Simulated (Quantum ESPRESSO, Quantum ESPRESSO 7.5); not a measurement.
# Ir(100): thickness series by an ASE script

How thick must a slab of Ir(100) be?

Program: Quantum ESPRESSO 7.5. Level of theory: plane-wave DFT, PBE, GBRV ultrasoft pseudopotentials. Results are calculated unless marked as measured.

The experiments to compare with:

For Ir (clean (100) face, which reconstructs), “Anisotropic work function of elemental crystals” (2019, arxiv:1902.07811) quotes earlier work: work function (clean (100) face, which reconstructs) 5.96 eV.

Report form: the programs' logs are mostly left out.

## 1. Starting point

The cell holds 8 atoms: 8 Ir. Cell: a = 2.715 Å, b = 2.715 Å, c = 28.440 Å, α = 90.0°, β = 90.0°, γ = 90.0°. It derives from Ir. Vacuum lies along c.

Coordinates:

```xyz
8
Lattice="2.7153 0.0000 0.0000 0.0000 2.7153 0.0000 0.0000 0.0000 28.4400" Properties=species:S:1:pos:R:3
Ir    1.3576    1.3576    7.5000
Ir    0.0000    0.0000    9.4200
Ir    1.3576    1.3576   11.3400
Ir    0.0000    0.0000   13.2600
Ir    1.3576    1.3576   15.1800
Ir    0.0000    0.0000   17.1000
Ir    1.3576    1.3576   19.0200
Ir    0.0000    0.0000   20.9400
```

## 2. Running the series

ASE writes the inputs, starts pw.x and reads the results. Under ESM bc1 the zero of energy of a symmetric slab is the vacuum, so the work function is minus the Fermi level.

File run.py:

```python
import json
import numpy as np
from ase.build import fcc100
from ase.calculators.espresso import Espresso, EspressoProfile

profile = EspressoProfile(command='mpirun -n 4 pw.x -nk 4', pseudo_dir='../pseudo')
pseudopotentials = {'Ir': 'ir_pbe_v1.2.uspp.F.UPF'}
system = {'ecutwfc': 40, 'ecutrho': 200, 'occupations': 'smearing', 'smearing': 'mv', 'degauss': 0.02}


def calculator(name, kpts, **extra):
    data = dict(control=dict(tprnfor=True, verbosity='high', disk_io='none'),
                system=system | extra,
                electrons=dict(conv_thr=1e-07, mixing_beta=0.4, mixing_mode='local-TF',
                               electron_maxstep=100))
    return Espresso(profile=profile, directory=name, pseudopotentials=pseudopotentials, kpts=kpts, input_data=data)


def centre(atoms):
    z = atoms.positions[:, 2]
    atoms.positions[:, 2] -= (z.max() + z.min()) / 2  # ESM wants the slab about z = 0
    return atoms


rows = []
for n in [3, 4, 5, 6, 7, 8]:
    slab = centre(fcc100('Ir', size=(1, 1, n), a=3.84, vacuum=7.5, periodic=True))
    slab.set_initial_magnetic_moments([0.0] * n)
    slab.calc = calculator(f'n{n}', (12, 12, 1), assume_isolated='esm', esm_bc='bc1')
    energy = slab.get_potential_energy()
    work = -slab.calc.get_fermi_level()
    force = slab.get_forces()[-1, 2]
    rows.append([n, energy, work, force])
    print(f'{n} layers: E = {energy:.5f} eV, work function {work:.3f} eV, force on the top atom {force:+.3f} eV/A')

n, energy = np.array(rows)[:, :2].T
slope, offset = np.polyfit(n[1:], energy[1:], 1)
area = np.linalg.norm(np.cross(*slab.cell[:2]))
gamma = offset / (2 * area) * 16.0218
print(f'bulk energy from the slope {slope:.5f} eV an atom; unrelaxed surface energy {gamma:.3f} J/m^2')
json.dump(dict(rows=rows, slope=slope, gamma=gamma), open('result.json', 'w'))
```

The run is started by

```bash
$ OMP_NUM_THREADS=1 python run.py
```

Wall time 9.9 min (4 MPI ranks of Arm Neoverse V2, shared host); peak memory 0.92 GiB.

This step gave:

```
surface energy                     : 2.994 J/m²
work function of the thickest slab : 5.538 eV
```

The work function by layers:

```
layers  work function (eV)
  3.00                5.43
  4.00                5.53
  5.00                5.55
  6.00                5.56
  7.00                5.54
  8.00                5.54
```

Force on the top atom along the normal against layers:

| layers | force on the top atom along the normal (eV/Å) |
| --- | --- |
| 3.00 | -0.770 |
| 4.00 | -0.559 |
| 5.00 | -0.745 |
| 6.00 | -0.708 |
| 7.00 | -0.653 |
| 8.00 | -0.694 |

The energy less the bulk line's slope by layers:

| layers | energy less the bulk line's slope (meV) |
| --- | --- |
| 3.00 | 2729 |
| 4.00 | 2772 |
| 5.00 | 2745 |
| 6.00 | 2738 |
| 7.00 | 2758 |
| 8.00 | 2766 |

## 3. The script: RPBE, GBRV ultrasoft

Level of this step: plane-wave DFT, RPBE, GBRV ultrasoft pseudopotentials made under PBE (Quantum ESPRESSO 7.5). input_dft overrides the functional of the files.

run.py is the input of step 2 with these lines changed:

```diff
@@ -7,3 +7,3 @@
 pseudopotentials = {'Ir': 'ir_pbe_v1.2.uspp.F.UPF'}
-system = {'ecutwfc': 40, 'ecutrho': 200, 'occupations': 'smearing', 'smearing': 'mv', 'degauss': 0.02}
+system = {'ecutwfc': 40, 'ecutrho': 200, 'input_dft': 'rpbe', 'occupations': 'smearing', 'smearing': 'mv', 'degauss': 0.02}
```

The run is started by

```bash
$ OMP_NUM_THREADS=1 python run.py
```

The job ended after 12 min (4 MPI ranks; peak memory 0.92 GiB; 49 min of CPU time).

This step gave:

* surface energy: 2.716 J/m²
* work function of the thickest slab: 5.382 eV

The work function by layers:

```
layers  work function (eV)
  3.00                5.28
  4.00                5.37
  5.00                5.40
  6.00                5.41
  7.00                5.38
  8.00                5.38
```

Table of force on the top atom along the normal by layers:

```csv
layers,force on the top atom along the normal (eV/Å)
3.00,-0.583
4.00,-0.360
5.00,-0.558
6.00,-0.513
7.00,-0.467
8.00,-0.502
```

Table of energy less the bulk line's slope by layers:

```csv
layers,energy less the bulk line's slope (meV)
3.00,2472
4.00,2516
5.00,2489
6.00,2481
7.00,2502
8.00,2509
```

## 4. A check by hand

γ = (E_N − N e_bulk)/(2A). The excess of the thickest slab is 2.766 eV and A = 7.373 Å²: 2.766/(2 × 7.373) × 16.02 = 3.00 J/m² (1 eV/Å² = 16.02 J/m²); the fit's intercept gives 2.99.

## 5. Summary of results

```yaml
work_function_of_the_thickest_slab_pbe_gbrv_ultrasoft: 5.54 eV
unrelaxed_surface_energy_pbe_gbrv_ultrasoft: 2.99 J/m²
work_function_of_the_thickest_slab_rpbe_gbrv_ultrasoft_made_under_pbe: 5.38 eV
unrelaxed_surface_energy_rpbe_gbrv_ultrasoft_made_under_pbe: 2.72 J/m²
```

In words: The thickest slab gives a work function of 5.54 eV and the series an unrelaxed surface energy of 2.99 J/m² (PBE, GBRV ultrasoft). The work function swings by 0.13 eV over 3 to 8 layers and by 0.00 eV over the last step; confined states crossing the Fermi level and the finite mesh both contribute. From 4 layers on it stays within 0.1 eV. The force on the top atom of the thickest slab points inwards (0.69 eV/Å). The slabs are cut from the bulk at the tabulated lattice constant and not relaxed; the surface energy comes from a straight line through the energies of all but the thinnest slab. Spin-orbit coupling is left out; depending on the atoms that carry the levels of interest, it can split and shift them by tenths of an eV to an eV or more.

Computed beside measured:

| quantity | measured | PBE, GBRV | RPBE, GBRV (made under PBE) |
| --- | --- | --- | --- |
| work function (clean (100) face, which reconstructs) (eV) | 5.96 | 5.54 (-0.42 eV) | 5.38 (-0.58 eV) |

Measured values from arxiv:1902.07811 (2019).

**Verdict.** The grades are ours: good and fair within 3 and 7 % for the work function. Other measurements of the same face can differ from the value quoted by 0.1 to 0.2 eV.

[Logs are printed without paths, hosts, clocks, repeated set-up lines and the standing remarks that a program may print on its own settings, such as how far it seeks lower states.]

[Hosts, paths, dates, database ids (printed as entryN), source tags and the programs' standing remarks are cut or masked in the printed files.]

[Maps of the electrostatic potential energy from the unnamed code leave out the sawtooth potential of an applied field or a dipole correction, so their vacuum need not be flat; planar profiles and work functions include it.]
